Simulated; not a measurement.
**V_Ga in GaN (P6_3mc): charge-transition levels and formation energies**

Wanted: the transition levels of a vacancy in GaN (P6_3mc), from a cell of 72 host atoms with 1 Ga taken out.

Calculated with an electronic-structure code; place-levels on HSE06 runs: charge-transition levels and formation energies with image-charge correction and potential alignment at the atomic sites; PAW set soft_1.

The experiments to compare with:

“Momentum selectivity and anisotropy effects in the nitrogen K-edge resonant inelastic X-ray scattering from GaN” (2004, arxiv:cond-mat/0412304) quotes from earlier work for GaN, wurtzite (quoted literature value, sample not specified): band gap (experimental optical band gap (direct, Gamma)) 3.4 eV [Rounded literature optical gap quoted in passing for comparison with the calculation …].

**1. The starting structure**

The cell holds 71 atoms: 35 Ga and 36 N. Cell: a = 9.550 Å, b = 9.550 Å, c = 10.368 Å, α = 90.0°, β = 90.0°, γ = 120.0°. It derives from GaN (space group P6_3mc). Nearest the centre at fractional (0.444, 0.556, 0.500): N42 at 1.95 Å, N11 at 1.95 Å, N34 at 1.95 Å, N39 at 1.95 Å, Ga40 at 3.18 Å, Ga9 at 3.18 Å, Ga33 at 3.18 Å, Ga44 at 3.18 Å.

Coordinates:

```xyz
71
Lattice="9.5498 0.0000 0.0000 -4.7749 8.2704 0.0000 0.0000 0.0000 10.3677" Properties=species:S:1:pos:R:3 pbc="T T T"
Ga    1.5916    0.9189    2.5873
Ga    0.0000    1.8379    5.1792
N     1.5916    0.9189    4.5405
N     0.0000    1.8379    1.9486
Ga    1.5916    0.9189    7.7711
Ga    0.0000    1.8379   10.3630
N     1.5916    0.9189    9.7243
N     0.0000    1.8379    7.1324
Ga    0.0000    3.6757    2.5873
Ga   -1.5916    4.5947    5.1792
N     0.0000    3.6757    4.5405
N    -1.5916    4.5947    1.9486
Ga    0.0000    3.6757    7.7711
Ga   -1.5916    4.5947   10.3630
N     0.0000    3.6757    9.7243
N    -1.5916    4.5947    7.1324
Ga   -1.5916    6.4325    2.5873
Ga   -3.1833    7.3515    5.1792
N    -1.5916    6.4325    4.5405
N    -3.1833    7.3515    1.9486
Ga   -1.5916    6.4325    7.7711
Ga   -3.1833    7.3515   10.3630
N    -1.5916    6.4325    9.7243
N    -3.1833    7.3515    7.1324
Ga    4.7749    0.9189    2.5873
Ga    3.1833    1.8379    5.1792
N     4.7749    0.9189    4.5405
N     3.1833    1.8379    1.9486
Ga    4.7749    0.9189    7.7711
Ga    3.1833    1.8379   10.3630
N     4.7749    0.9189    9.7243
N     3.1833    1.8379    7.1324
Ga    3.1833    3.6757    2.5873
N     3.1833    3.6757    4.5405
N     1.5916    4.5947    1.9486
Ga    3.1833    3.6757    7.7711
Ga    1.5916    4.5947   10.3630
N     3.1833    3.6757    9.7243
N     1.5916    4.5947    7.1324
Ga    1.5916    6.4325    2.5873
Ga    0.0000    7.3515    5.1792
N     1.5916    6.4325    4.5405
N     0.0000    7.3515    1.9486
Ga    1.5916    6.4325    7.7711
Ga    0.0000    7.3515   10.3630
N     1.5916    6.4325    9.7243
N     0.0000    7.3515    7.1324
Ga    7.9582    0.9189    2.5873
Ga    6.3665    1.8379    5.1792
N     7.9582    0.9189    4.5405
N     6.3665    1.8379    1.9486
Ga    7.9582    0.9189    7.7711
Ga    6.3665    1.8379   10.3630
N     7.9582    0.9189    9.7243
N     6.3665    1.8379    7.1324
Ga    6.3665    3.6757    2.5873
Ga    4.7749    4.5947    5.1792
N     6.3665    3.6757    4.5405
N     4.7749    4.5947    1.9486
Ga    6.3665    3.6757    7.7711
Ga    4.7749    4.5947   10.3630
N     6.3665    3.6757    9.7243
N     4.7749    4.5947    7.1324
Ga    4.7749    6.4325    2.5873
Ga    3.1833    7.3515    5.1792
N     4.7749    6.4325    4.5405
N     3.1833    7.3515    1.9486
Ga    4.7749    6.4325    7.7711
Ga    3.1833    7.3515   10.3630
N     4.7749    6.4325    9.7243
N     3.1833    7.3515    7.1324
```

Known beforehand: the electronic dielectric constant, (5.83, 5.83, 6.02), and the static one, (10.10, 10.10, 11.19), computed on the host (DFPT, PBEsol).

The cell's shortest repeat is 9.5 Å.

**2. The runs of each charge state**

Levels follow from differences of total energies between charge states, each relaxed by itself.

Each atom starts 0.05 Å or so off its site in a random direction: a symmetric start keeps its symmetry, and would miss off-centre moves and Jahn–Teller distortions. Forces are taken at one point at (¼, ¼, ¼). The cell holds 3 electrons more than the neutral one, with a uniform background that keeps it neutral on the whole.

One state's input; the others differ in charge, spin, start and seed, and in occupations where the table says so.

qm3.relax/input.yaml

```yaml
crystal:
  lattice:
    - [3.18327261, 0.0, 0.0]
    - [-1.5916363, 2.75679494, 0.0]
    - [0.0, 0.0, 5.18383173]
  atoms:
    - { symbol: Ga, position: [0.666667, 0.333333, 0.499106] }
    - { symbol: Ga, position: [0.333333, 0.666667, 0.999106] }
    - { symbol: "N", position: [0.666667, 0.333333, 0.875894] }
    - { symbol: "N", position: [0.333333, 0.666667, 0.375894] }
  supercell: [3, 3, 2]
  defects: [{ vacancy: 33 }]
total_charge: -3
basis:
  ecutwfc: 500
  xc_grid: 2
hamiltonian:
  xc: r2scan
  pseudopotentials: { kind: paw, paw: { folder: soft_1 } }
kpoints:
  mp_grid: { grid: [1, 1, 1], shift: [0.25, 0.25, 0.25] }
scf:
  occupations: { method: fixed }
  max_iter: 80
output:
  forces: true
  charged_corrections:
    epsilon: [5.83, 5.83, 6.02]
    static_epsilon: [10.1, 10.1, 11.19]
    defect_position: [0.444444, 0.555556, 0.499553]
relax:
  f_tol: 0.02
  max_steps: 60
  random_displacement: { amplitude: 0.05, seed: 3550 }
checkpoint:
  write: "../qm3.relax.run"
  compress: false
  write_wavefunctions: true
  write_every: 100000
```

Run with:

```console
> dft run input.yaml --threads 32 --pin off --max-ram 84787MiB --backend cuda --events-out ev --progress --plain --runs-dir out --max-vram 78GiB
```

Exact exchange opens the gap and lessens the self-interaction that spreads bound carriers; this run is a single point that starts from the saved hybrid relaxation.

The run of this state that the levels use, under HSE06:

qm3.hyb/input.yaml

```yaml
crystal:
  checkpoint: "../qm3.hrelax.run"
  host: checkpoint
total_charge: -3
basis:
  ecutwfc: 420
  xc_grid: 2
hamiltonian:
  xc: hse06
  pseudopotentials: { kind: paw, paw: { folder: soft_1 } }
kpoints:
  mp_grid: { grid: [1, 1, 1], shift: [0.25, 0.25, 0.25] }
scf:
  occupations: { method: fermi_dirac, width: 0.01 }
  max_iter: 80
output:
  forces: true
  charged_corrections:
    epsilon: [5.83, 5.83, 6.02]
    static_epsilon: [10.1, 10.1, 11.19]
    defect_position: [0.444444, 0.555556, 0.499553]
  eigenvalues: true
  eigenstates: { localisation: true }
checkpoint:
  read: "../qm3.hrelax.run"
  write: "../qm3.hyb.run"
  compress: false
  write_wavefunctions: false
  write_every: 100000
```

Relaxations under r2SCAN at one point at (¼, ¼, ¼); times on 1 × NVIDIA GB200 with 32 threads of Arm Neoverse V2, shared host:

| charge | moment (μB) | occupations | outcome | steps | largest displacement against the far atoms (Å) | time |
| --- | --- | --- | --- | --- | --- | --- |
| −3 | 0 | fixed | converged | 6 | 0.17 | 6.2 s |
| −2 | 1 | fixed | converged | 7 | 0.19 | 13 s |
| −1 | 0 | fixed | not converged | - | - | 4 s |
| −1 | 0 | fermi-dirac | converged | 6 | 0.18 | 9 s |
| −1 | 2 | fixed | converged | 7 | 0.18 | 12 s |
| 0 | 1 | fixed | converged | 11 | 0.24 | 17 s |
| 0 | 3 | fixed | converged | 6 | 0.21 | 10 s |
| +1 | 0 | fixed | converged | 5 | 0.22 | 6.7 s |
| +1 | 2 | fixed | converged | 5 | 0.25 | 7.1 s |
| +1 | 4 | fixed | converged | 6 | 0.25 | 8.1 s |

Relaxations under HSE06 at one point at (¼, ¼, ¼); times on 1 × NVIDIA GB200 with 32 threads of Arm Neoverse V2, shared host:

| charge | moment (μB) | occupations | outcome | steps | largest displacement against the far atoms (Å) | time |
| --- | --- | --- | --- | --- | --- | --- |
| −3 | 0 | fixed | converged | 3 | 0.19 | 16 s |
| −2 | 1 | fixed | converged | 5 | 0.23 | 46 s |
| −1 | 0 | fermi-dirac | converged | 3 | 0.19 | 24 s |
| −1 | 2 | fixed | converged | 6 | 0.24 | 58 s |
| 0 | 1 | fixed | converged | 4 | 0.25 | 38 s |
| 0 | 3 | fixed | converged | 5 | 0.23 | 47 s |
| +1 | 0 | fixed | converged | 4 | 0.25 | 23 s |
| +1 | 2 | fixed | converged | 3 | 0.25 | 26 s |
| +1 | 4 | fixed | converged | 3 | 0.26 | 25 s |

Single points under HSE06 at one point at (¼, ¼, ¼); times on 1 × NVIDIA GB200 with 32 threads of Arm Neoverse V2, shared host:

| charge | moment (μB) | occupations | outcome | time |
| --- | --- | --- | --- | --- |
| −3 | 0 | fermi-dirac | converged | 6.5 s |
| −2 | 1 | fermi-dirac | converged | 17 s |
| −1 | 0 | fermi-dirac | converged | 7 s |
| −1 | 2 | fermi-dirac | converged | 16 s |
| 0 | 1 | fermi-dirac | converged | 16 s |
| 0 | 3 | fermi-dirac | converged | 17 s |
| +1 | 0 | fermi-dirac | converged | 8 s |
| +1 | 2 | fermi-dirac | converged | 17 s |
| +1 | 4 | fermi-dirac | converged | 16 s |

Distances (Å) from the ideal centre to the nearest atoms after relaxation with HSE06:

| charge | moment (μB) | 1. | 2. | 3. | 4. | 5. | 6. |
| --- | --- | --- | --- | --- | --- | --- | --- |
| −3 | 0 | N 2.09 | N 2.09 | N 2.09 | N 2.15 | Ga 3.12 | Ga 3.12 |
| −2 | 1 | N 2.08 | N 2.09 | N 2.12 | N 2.16 | Ga 3.12 | Ga 3.13 |
| −1 | 0 | N 2.10 | N 2.12 | N 2.13 | N 2.13 | Ga 3.13 | Ga 3.15 |
| −1 | 2 | N 2.04 | N 2.05 | N 2.15 | N 2.19 | Ga 3.12 | Ga 3.12 |
| 0 | 1 | N 1.99 | N 2.19 | N 2.20 | N 2.20 | Ga 3.12 | Ga 3.13 |
| 0 | 3 | N 2.01 | N 2.17 | N 2.18 | N 2.18 | Ga 3.14 | Ga 3.14 |
| +1 | 0 | N 2.13 | N 2.17 | N 2.18 | N 2.19 | Ga 3.17 | Ga 3.17 |
| +1 | 2 | N 2.19 | N 2.19 | N 2.19 | N 2.20 | Ga 3.21 | Ga 3.21 |
| +1 | 4 | N 2.19 | N 2.19 | N 2.20 | N 2.21 | Ga 3.21 | Ga 3.21 |

**3. Levels against the band edges, r2SCAN**

r2SCAN is run to see how far the result rests on the functional, though not on the errors that semilocal functionals share; the sampling changes too, to a 2×2×2 shifted mesh, so differences hold both changes.

qm3.semi/input.yaml

```yaml
crystal:
  checkpoint: "../qm3.relax.run"
  host: checkpoint
total_charge: -3
basis:
  ecutwfc: 500
  xc_grid: 2
hamiltonian:
  xc: r2scan
  pseudopotentials: { kind: paw, paw: { folder: soft_1 } }
kpoints:
  mp_grid: { grid: [2, 2, 2], shift: [0.5, 0.5, 0.5] }
scf:
  occupations: { method: fermi_dirac, width: 0.01 }
  max_iter: 80
output:
  forces: true
  charged_corrections:
    epsilon: [5.83, 5.83, 6.02]
    static_epsilon: [10.1, 10.1, 11.19]
    defect_position: [0.444444, 0.555556, 0.499553]
  eigenvalues: true
  eigenstates: { localisation: true }
checkpoint:
  read: "../qm3.relax.run"
  write: "../qm3.semi.run"
  compress: false
  write_wavefunctions: false
  write_every: 100000
```

Run time: 3.4 s. Hardware: 1 × NVIDIA GB200 with 32 threads of Arm Neoverse V2, shared host; peak memory 1.6 GiB.

levels.semi.yaml

```yaml
host:
  run: host.semi.run
states: [qm3.semi.run, qm2_M1.semi.run, qm1.semi.run, qm1_M2.semi.run, q0_M1.semi.run, q0_M3.semi.run, qp1.semi.run, qp1_M2.semi.run, qp1_M4.semi.run]
geometry_from:
  qm3.semi.run: qm3.relax.run
  qm2_M1.semi.run: qm2_M1.relax.run
  qm1.semi.run: qm1.relax_smeared.run
  qm1_M2.semi.run: qm1_M2.relax.run
  q0_M1.semi.run: q0_M1.relax.run
  q0_M3.semi.run: q0_M3.relax.run
  qp1.semi.run: qp1.relax.run
  qp1_M2.semi.run: qp1_M2.relax.run
  qp1_M4.semi.run: qp1_M4.relax.run
  host.semi.run: host.relax.run
chemical_potentials:
  Ga:
    energy: -3790.270342
    dataset: <sha256 of the dataset>
```

Run with:

```console
> dft place-levels levels.semi.yaml -- --threads 32 --pin off --max-ram 84787MiB --backend cuda --max-vram 78GiB
```

Numbers of over 12 decimals in the logs are rounded to 6 here.

Output:

```text
(+1/0) 0.003 eV above the valence edge, 2.349 eV under the conduction edge
(0/-1) 0.883 eV above the valence edge, 1.468 eV under the conduction edge
(-1/-2) 1.454 eV above the valence edge, 0.897 eV under the conduction edge
(-2/-3) 1.956 eV above the valence edge, 0.395 eV under the conduction edge
formation energy of charge +1: +7.443 eV with the Fermi level at the valence edge
formation energy of charge 0: +7.446 eV with the Fermi level at the valence edge
formation energy of charge -1: +8.329 eV with the Fermi level at the valence edge
formation energy of charge -2: +9.784 eV with the Fermi level at the valence edge
formation energy of charge -3: +11.740 eV with the Fermi level at the valence edge
  edges by r2scan, gap 2.352 eV; the host is sampled to repeats of 19.10 Å
[... the lines on each state left out ...]
```

The job ended after 0.52 s (32 threads).

Under r2SCAN the gap is 2.35 eV, (+1/0) 0.00, (0/−1) 0.88, (−1/−2) 1.45, (−2/−3) 1.96 eV.

(Part 1 of 2 ends here.)

[Logs are printed without paths, hosts, clocks, repeated set-up lines and the standing remarks that a program may print on its own settings, such as how far it seeks lower states.]

[Hosts, paths, dates, database ids (printed as entryN), source tags and the programs' standing remarks are cut or masked in the printed files.]

[Where a table of states has a column of steps, it counts the stored structures, which are thinned; the runs took as many ionic steps or more.]

[A defect's name tells the site on which it was built; relaxed atoms can leave that site.]

[For some hosts the program warned that the k-mesh of the response run may be too coarse for force constants and the static dielectric constant; such warnings are not shown here.]
